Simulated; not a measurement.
# In2Au (Fm-3m): phonon-mediated transition temperature, part 2 of 2

Aim: the phonon-mediated transition temperature of In2Au (Fm-3m) at ambient pressure, over a range of μ*. The cell shown first is a relaxed one, from steps not shown here.

DFT PBEsol, scalar-relativistic, plane waves, PAW; PAW set soft_1.

So far, log mean phonon energy ħω_log (meV): step 2 (electron–phonon run: q 3×3×3, k 9×9×9, scattering 12×12×12) 8.18.

### 3. Coupling and resistivity: q 4×4×4, k 8×8×8, scattering 16×16×16

The next rung changes the q mesh, which sets the reach of the force constants and couplings; the k mesh of the density and its response; the scattering mesh, which samples the Fermi surface.

input.yaml reads:

```yaml
crystal:
  lattice:
    - [0.0, 3.2687946475, 3.2687946475]
    - [3.2687946475, 0.0, 3.2687946475]
    - [3.2687946475, 3.2687946475, 0.0]
  atoms:
    - { symbol: In, position: [0.25, 0.25, 0.25] }
    - { symbol: In, position: [0.75, 0.75, 0.75] }
    - { symbol: Au, position: [0.0, 0.0, 0.0] }
kpoints:
  mp_grid: { grid: [8, 8, 8] }
hamiltonian:
  xc: pbesol
  pseudopotentials: { kind: paw, paw: { folder: soft_1 }, xc_functional: pbe }
scf:
  occupations: { method: methfessel_paxton, width: 0.2 }
output:
  eigenvalues: true
phonons:
  method: dfpt
  qmesh: [4, 4, 4]
  temperatures: { t_max: 1000, t_step: 50 }
  qpath:
    path:
      - [[0.0, 0.0, 0.0], [0.5, 0.0, 0.5], [0.625, 0.25, 0.625]]
      - [[0.375, 0.375, 0.75], [0.0, 0.0, 0.0], [0.5, 0.5, 0.5], [0.5, 0.25, 0.75], [0.5, 0.0, 0.5]]
    npoints: 6
  electrical_resistivity:
    mesh: [16, 16, 16]
    temperatures: [20.0, 50.0, 80.0, 100.0, 150.0, 200.0, 273.0, 300.0, 400.0, 500.0, 600.0, 800.0]
  superconductivity: { mesh: [16, 16, 16] }
```

The run is started by

```sh
$ dft run input.yaml --threads 16 --pin off --max-ram 92160MiB --backend cuda --events-out ev --progress --plain --runs-dir out --max-vram 78GiB
```

Numbers of over 12 decimals in the logs are rounded to 6 here.

What it wrote:

```text
[...]
Crystal: 3 atoms, lattice volume = 69.854 Å³
Basis set: ecut = 420 eV, 1363 PW (Γ), exchange–correlation on 64×64×64 points (8 copies of the dense FFT grid, shifted against one another)
Bands: 27, of which v1, the nominal top of the filled ones, is band 23 counted from 1 (22 counted from 0)
Symmetry: 48 space group operations
k-points: 29 of 512
[...]
SCF iter   1: F=—  HF=-24065.719624 eV  |F-HF|=—  |Δ(HF+E_count)|=         —  Δρ=1.55e-1  dr2=2.73e1  ethr=3.10e-3  ⟨swp⟩=5.3  Hψ=3076  notcnv=0
[...]
SCF iter   3: F=—  HF=-24060.672583 eV  |F-HF|=—  |Δ(HF+E_count)|=    2.33e0  S|Δr|=    0.00e0  Δρ=2.33e-2  dr2=5.03e-1  ethr=3.10e-3  ⟨swp⟩=2.7  Hψ=1822  notcnv=0
[...]
SCF iter  10: F=-24060.547857 eV  HF=-24060.547857 eV  |F-HF|=7.28e-12  |Δ(HF+E_count)|=  3.64e-10  S|Δr|=    0.00e0  Δρ=8.90e-8  dr2=6.20e-12  ethr=1.00e-12  ⟨swp⟩=4.5  Hψ=3772  notcnv=0
SCF 1 converged in 10 iterations: F = -24060.547857 eV  dr2 = 6.20e-12
[...]
NSCF: frozen V_eff on 29 k-points, pencils in batches of 32, up to order 108
[...]
NSCF: frozen V_eff on 29 k-points
[...]
SCF 2 converged in 10 iterations: F = -24060.547857 eV  dr2 = 6.26e-12
[...]
SCF converged after 10 iterations
[...]
vibrations of 64 cells: unjudged by the run; compare a larger repeat
[...]
--- Superconductivity: potentials and phonons of a 4×4×4 supercell ---
           mesh         λ    ħω_log (meV)  μ* declared at (meV)
       16×16×16    0.3943           8.011               10.604
          8×8×8    0.4083           8.021               10.546
          4×4×4    0.3381           9.038               11.318
  λ by the species' shares of the modes' patterns: In 0.2368, Au 0.1576
[...]
0.08      0.566         0.576         0.496         0.496         0.523         0.523          0.523
      0.10      0.359         0.365         0.303         0.303         0.326         0.326          0.326
      0.12      0.208         0.211         0.170         0.170         0.188         0.188          0.188
      0.13      0.152         0.154         0.123         0.123         0.138         0.138          0.138
      0.14      0.107         0.108    none_found    none_found    none_found    none_found     none_found
      0.16      0.046         0.047    none_found    none_found    none_found    none_found     none_found
      0.20      0.004         0.004    none_found    none_found    none_found    none_found     none_found
  none_found: no transition down to 0.1 K
[...]
not converged in the mesh (λ, the transition temperature): between neighbouring meshes, the two finest first, λ moves by 3.53 % and 17.18 % and the anisotropic transition temperature over the full bandwidth at μ* = 0.13 by 34.81 % and (not known); converged means that the two finest part by at most 2.00 % and 5.00 %
  vibrations of 64 cells: unjudged by the run; compare a larger repeat
[...]
```

The job ended after 43 s (1 × NVIDIA GB200 with 16 threads of Arm Neoverse V2, shared host; peak memory 6 GiB).

This step gave:

| Item | Value |
| --- | --- |
| zero point energy | 0.05367 eV/cell |
| highest frequency, solved or plainly interpolated | 151.0 cm⁻¹ |
| Debye temperature (second moment) | 191 K |
| resistivity at 300 K | 8.215 μΩ cm |
| coupling constant λ | 0.3943 |
| density of states at the Fermi level | 0.5234 states/eV a spin and cell |
| log mean phonon energy ħω_log | 8.011 meV |
| transport coupling constant λ_tr | 0.361, 0.361, 0.361 (xx, yy, zz) |
| Drude plasma energy | 7.176, 7.176, 7.176 eV (xx, yy, zz) |
| resistivity times mean free path | 11.53, 11.53, 11.53 × 10⁻¹⁶ Ω m² (xx, yy, zz) |
| second-moment phonon energy ħω₂ | 10.60 meV |

An empty cell: under 1 mK by a formula, or no transition down to the floor of the Eliashberg search. Transition temperatures:

```
  μ*  McMillan Tc (K)  Allen–Dynes Tc (K)  isotropic Fermi-surface Tc (K)  isotropic full bandwidth Tc (K)  anisotropic Fermi-surface Tc (K)  anisotropic full bandwidth Tc (K)  anisotropic narrow window Tc (K)
0.08            0.566               0.576                           0.496                            0.496                             0.523                              0.523                             0.523
 0.1            0.359               0.365                           0.303                            0.303                             0.326                              0.326                             0.326
0.12            0.208               0.211                            0.17                             0.17                             0.188                              0.188                             0.188
0.13            0.152               0.154                           0.123                            0.123                             0.138                              0.138                             0.138
0.14            0.107               0.108                               -                                -                                 -                                  -                                 -
0.16            0.046              0.0466                               -                                -                                 -                                  -                                 -
 0.2          0.00362             0.00366                               -                                -                                 -                                  -                                 -
```

### 4. Electron–phonon run: q 4×4×4, k 16×16×16, scattering 20×20×20

The next rung changes the k mesh of the density and its response; the scattering mesh, which samples the Fermi surface.

input.yaml: that of step 3 with these lines changed.

```diff
@@ -10,3 +10,3 @@
 kpoints:
-  mp_grid: { grid: [8, 8, 8] }
+  mp_grid: { grid: [16, 16, 16] }
 hamiltonian:
@@ -28,4 +28,4 @@
   electrical_resistivity:
-    mesh: [16, 16, 16]
+    mesh: [20, 20, 20]
     temperatures: [20.0, 50.0, 80.0, 100.0, 150.0, 200.0, 273.0, 300.0, 400.0, 500.0, 600.0, 800.0]
-  superconductivity: { mesh: [16, 16, 16] }
+  superconductivity: { mesh: [20, 20, 20] }
```

What it wrote:

```text
[...]
Crystal: 3 atoms, lattice volume = 69.854 Å³
Basis set: ecut = 420 eV, 1363 PW (Γ), exchange–correlation on 64×64×64 points (8 copies of the dense FFT grid, shifted against one another)
Bands: 27, of which v1, the nominal top of the filled ones, is band 23 counted from 1 (22 counted from 0)
Symmetry: 48 space group operations
k-points: 145 of 4096
[...]
SCF iter   1: F=—  HF=-24065.716848 eV  |F-HF|=—  |Δ(HF+E_count)|=         —  Δρ=1.55e-1  dr2=2.72e1  ethr=3.10e-3  ⟨swp⟩=5.3  Hψ=15183  notcnv=0
[...]
SCF iter   2: F=—  HF=-24062.897032 eV  |F-HF|=—  |Δ(HF+E_count)|=    2.82e0  S|Δr|=    0.00e0  Δρ=1.13e-1  dr2=8.19e0  ethr=3.10e-3  ⟨swp⟩=4.0  Hψ=11402  notcnv=0
[...]
SCF iter  10: F=-24060.538795 eV  HF=-24060.538795 eV  |F-HF|=0.00e0  |Δ(HF+E_count)|=  1.09e-11  S|Δr|=    0.00e0  Δρ=2.02e-8  dr2=3.90e-13  ethr=1.00e-12  ⟨swp⟩=5.5  Hψ=17186  notcnv=0
SCF 1 converged in 10 iterations: F = -24060.538795 eV  dr2 = 3.90e-13
[...]
SCF 2 converged in 10 iterations: F = -24060.538795 eV  dr2 = 3.88e-13
[...]
SCF converged after 10 iterations
[...]
not converged in the mesh (λ_tr; the resistivity at 20 K by 7.19 %; the resistivity at 50 K by 11.35 %; the resistivity at 80 K by 12.27 %; the resistivity at 100 K by 12.38 %; the resistivity at 150 K by 12.20 %; the resistivity at 200 K by 11.95 %; the resistivity at 273 K by 11.70 %; the resistivity at 300 K by 11.65 %; the resistivity at 400 K by 11.58 %; the resistivity at 500 K by 11.66 %; the resistivity at  [...]
  vibrations of 64 cells: unjudged by the run; compare a larger repeat
[...]
--- Superconductivity: potentials and phonons of a 4×4×4 supercell ---
           mesh         λ    ħω_log (meV)  μ* declared at (meV)
       20×20×20    0.3891           8.022               10.622
       10×10×10    0.3861           7.995               10.567
          5×5×5    0.3473           8.920               11.228
  λ by the species' shares of the modes' patterns: In 0.2344, Au 0.1547
[...]
0.08      0.531         0.540         0.464         0.464         0.488         0.488          0.488
      0.10      0.333         0.338         0.280         0.280         0.300         0.300          0.300
      0.12      0.189         0.192         0.155         0.155         0.170         0.170          0.170
      0.13      0.136         0.138         0.110         0.110         0.123         0.124          0.124
      0.14      0.095         0.096    none_found    none_found    none_found    none_found     none_found
      0.16      0.040         0.040    none_found    none_found    none_found    none_found     none_found
      0.20      0.003         0.003    none_found    none_found    none_found    none_found     none_found
  none_found: no transition down to 0.1 K
[...]
converged in the mesh: between neighbouring meshes, the two finest first, λ moves by 0.79 % and 10.05 % and the anisotropic transition temperature over the full bandwidth at μ* = 0.13 by 2.27 % and (not known); converged means that the two finest part by at most 2.00 % and 5.00 %
  vibrations of 64 cells: unjudged by the run; compare a larger repeat
[...]
```

The job ended after 67 s (1 × NVIDIA GB200 with 16 threads; peak memory 6.1 GiB; 9.3 min of CPU time).

This step gave:

```
zero point energy                                 : 0.05348 eV/cell
highest frequency, solved or plainly interpolated : 149.9 cm⁻¹
resistivity at 300 K                              : 7.976 μΩ cm
coupling constant λ                               : 0.3891
density of states at the Fermi level              : 0.5197 states/eV a spin and cell
log mean phonon energy ħω_log                     : 8.022 meV
transport coupling constant λ_tr                  : 0.3553, 0.3553, 0.3553 (xx, yy, zz)
Drude plasma energy                               : 7.269, 7.269, 7.269 eV (xx, yy, zz)
resistivity times mean free path                  : 11.36, 11.36, 11.36 × 10⁻¹⁶ Ω m² (xx, yy, zz)
second-moment phonon energy ħω₂                   : 10.62 meV
```

An empty cell: under 1 mK by a formula, or no transition down to the floor of the Eliashberg search. Transition temperatures:

```
  μ*  McMillan Tc (K)  Allen–Dynes Tc (K)  isotropic Fermi-surface Tc (K)  isotropic full bandwidth Tc (K)  anisotropic Fermi-surface Tc (K)  anisotropic full bandwidth Tc (K)  anisotropic narrow window Tc (K)
0.08            0.531                0.54                           0.464                            0.464                             0.488                              0.488                             0.488
 0.1            0.333               0.338                            0.28                             0.28                               0.3                                0.3                               0.3
0.12            0.189               0.192                           0.155                            0.155                              0.17                               0.17                              0.17
0.13            0.136               0.138                            0.11                             0.11                             0.123                              0.124                             0.124
0.14           0.0947              0.0959                               -                                -                                 -                                  -                                 -
0.16           0.0395                0.04                               -                                -                                 -                                  -                                 -
 0.2          0.00273             0.00276                               -                                -                                 -                                  -                                 -
```

The Eliashberg function α²F has structure finer than the step of the table below, so its rows give means over 0.5 meV, whole bins alone (the curve runs from 0.073 to 18.5 meV). Peaks (meV: height): α²F 4.58: 0.128, 9.23: 0.192, 12.29: 0.186, 13.30: 0.174, 16.94: 0.352; α²F tr 4.58: 0.115, 9.23: 0.185, 12.29: 0.164, 16.94: 0.359.

Eliashberg function α²F against phonon energy; means over each step:

```
phonon energy (meV)      α²F   α²F tr
                0.5   1.7e-4   4.3e-5
                1.0  0.00168   4.8e-4
                1.5  0.00441  0.00174
                2.0  0.00857  0.00430
                2.5   0.0146  0.00874
                3.0   0.0240   0.0163
                3.5   0.0409   0.0305
                4.0   0.0931   0.0812
                4.5    0.127    0.114
                5.0    0.123    0.111
                5.5    0.113    0.107
                6.0    0.104    0.106
                6.5   0.0991    0.103
                7.0   0.0670   0.0687
                7.5   0.0381   0.0407
                8.0   0.0241   0.0231
                8.5   0.0488   0.0467
                9.0    0.135    0.131
                9.5    0.112    0.107
               10.0   0.0772   0.0853
               10.5   0.0868   0.0930
               11.0    0.105    0.105
               11.5    0.133    0.126
               12.0    0.164    0.150
               12.5    0.176    0.146
               13.0    0.158    0.127
               13.5    0.134    0.105
               14.0   0.0904   0.0677
               14.5   0.0688   0.0572
               15.0   0.0737   0.0646
               15.5   0.0531   0.0414
               16.0    0.176    0.162
               16.5    0.263    0.255
               17.0    0.327    0.331
               17.5    0.208    0.215
               18.0    0.135    0.139
```

The Eliashberg function α²F has structure finer than the step of the table below, so its rows give means over 1 meV, whole bins alone (the curve runs from 0.073 to 18.5 meV). Peaks (meV: height): α²F 4.6: 0.128, 9.2: 0.192, 12.3: 0.186, 13.3: 0.174, 16.9: 0.352; In 4.3: 0.0542, 12.3: 0.166, 13.3: 0.158, 16.9: 0.289; Au 4.6: 0.0737, 9.2: 0.129, 16.2: 0.08.

Eliashberg function α²F against phonon energy; means over each step:

```
phonon energy (meV)      α²F       In       Au
                  1  0.00180   9.7e-4   8.3e-4
                  2  0.00883  0.00460  0.00421
                  3   0.0249   0.0124   0.0125
                  4   0.0898   0.0397   0.0502
                  5    0.122   0.0506   0.0715
                  6    0.105   0.0407   0.0643
                  7   0.0682   0.0252   0.0430
                  8   0.0292   0.0101   0.0191
                  9    0.116   0.0393   0.0768
                 10   0.0830   0.0675   0.0155
                 11    0.107   0.0960   0.0107
                 12    0.161    0.142   0.0190
                 13    0.160    0.142   0.0173
                 14   0.0929   0.0808   0.0121
                 15   0.0649   0.0499   0.0150
                 16    0.166    0.115   0.0514
                 17    0.295    0.236   0.0591
                 18    0.133   0.0974   0.0354
```

Anisotropic full-bandwidth solution, weighted at the Fermi level. Gaps:

```
 mu*   T (K)  mean gap (meV)  5 % (meV)  95 % (meV)  mean Z
 0.1   0.075          0.0446     0.0358      0.0528    1.39
 0.1    0.15          0.0426     0.0342      0.0504    1.39
 0.1   0.225          0.0344     0.0276      0.0407    1.39
 0.1    0.27          0.0233     0.0187      0.0276    1.39
0.13  0.0309          0.0182     0.0139      0.0222    1.39
0.13  0.0618          0.0174     0.0132      0.0212    1.39
0.13  0.0928           0.014     0.0106      0.0171    1.39
0.13   0.111         0.00945    0.00718      0.0116    1.39
```

dTc/da2F against phonon energy:

```
phonon energy (meV)  dTc/da2F (K/meV)
                  1              2.87
                  2              1.85
                  3              1.37
                  4              1.10
                  5             0.915
                  6             0.781
                  7             0.681
                  8             0.601
                  9             0.537
                 10             0.485
                 11             0.441
                 12             0.404
                 13             0.371
                 14             0.344
                 15             0.319
                 16             0.298
                 17             0.279
                 18             0.261
```

Share of the Fermi-level states against lambda of a state:

```
lambda of a state  share of the Fermi-level states
            0.290                           0.0029
            0.302                           8.0e-4
            0.314                           0.0218
            0.327                           0.0577
            0.339                           0.0557
            0.351                           0.0257
            0.363                            0.110
            0.376                            0.186
            0.388                            0.128
            0.400                           0.0833
            0.413                            0.113
            0.425                           0.0845
            0.437                           0.0231
            0.450                           0.0663
            0.462                           0.0194
            0.474                           0.0093
            0.486                           0.0111
            0.499                           9.0e-4
            0.511                           4.0e-4
            0.523                                0
            0.536                                0
            0.548                                0
            0.560                                0
            0.573                                0
```

### 5. What came out

- meshes: q 4×4×4, k 16×16×16, scattering 20×20×20
- coupling constant λ: 0.389
- log mean phonon energy ħω_log: 8.02 meV
- Allen–Dynes Tc at μ* = 0.1: 0.338 K
- Allen–Dynes Tc at μ* = 0.13: 0.138 K
- anisotropic Eliashberg Tc at μ* = 0.1: 0.3 K
- anisotropic Eliashberg Tc at μ* = 0.13: 0.124 K

**Reading.** In the last run (PBEsol, q 4×4×4, k 16×16×16, scattering 20×20×20), with λ = 0.39 and ħω_log = 8.02 meV, Tc at μ* = 0.13 is 0.14 K by McMillan's formula, 0.14 K by Allen and Dynes's and 0.12 K by the anisotropic Eliashberg equations. Allen and Dynes's formula meets the measured 0.2 K at μ* near 0.12. Raising μ* from 0.10 to 0.16 lowers the Allen–Dynes value from 0.34 to 0.04 K. The mean gap at a quarter of Tc gives 2Δ/k_B Tc = 3.41, against 3.53 in weak-coupling theory. The gap spreads from 0.014 to 0.022 meV over nine tenths of the Fermi surface. The run's transport test calls it not converged in the mesh; ρ(300 K) moves by 12 % in the component that moves most. λ of these runs moves by 1 to 4 % between their two finest meshes, and Tc by more, so small gaps between the runs or to the measured value rank nothing. Over the runs, λ takes the values 0.382, 0.394 and 0.389, in the order shown. No spin–orbit coupling, which matters for Au. μ* is a typed number, phonons are harmonic, and spin fluctuations are left out; at μ* = 0.13 McMillan's formula turns 1 % in λ into about 8.2 % in Tc.

Calculation against experiment:

| quantity | measured | Allen–Dynes, PBEsol, q 3×3×3, fine 12×12×12 | Eliashberg, PBEsol, q 3×3×3, fine 12×12×12 | Allen–Dynes, PBEsol, q 4×4×4, fine 16×16×16 | Eliashberg, PBEsol, q 4×4×4, fine 16×16×16 | Allen–Dynes, PBEsol, q 4×4×4, fine 20×20×20 | Eliashberg, PBEsol, q 4×4×4, fine 20×20×20 |
| --- | --- | --- | --- | --- | --- | --- | --- |
| superconducting transition temperature (μ* = 0.13) (kelvin) | 0.2 | 0.12 (-39.5 %) | 0.11 (-45.0 %) | 0.15 (-23.0 %) | 0.14 (-31.0 %) | 0.14 (-31.0 %) | 0.12 (-38.0 %) |

Measured values from arxiv:cond-mat/0110281 (2001).

Verdict: For the superconducting transition temperature, of the levels listed nearest comes Allen–Dynes, PBEsol, q 4×4×4, fine 16×16×16 (-23.0 %, a clear miss) and farthest Eliashberg, PBEsol, q 3×3×3, fine 12×12×12 (-45.0 %, a clear miss). Limits of convergence are named above.

[Logs are printed without paths, hosts, clocks, repeated set-up lines and the standing remarks that a program may print on its own settings, such as how far it seeks lower states.]

[Hosts, paths, dates, database ids (printed as entryN), source tags and the programs' standing remarks are cut or masked in the printed files.]
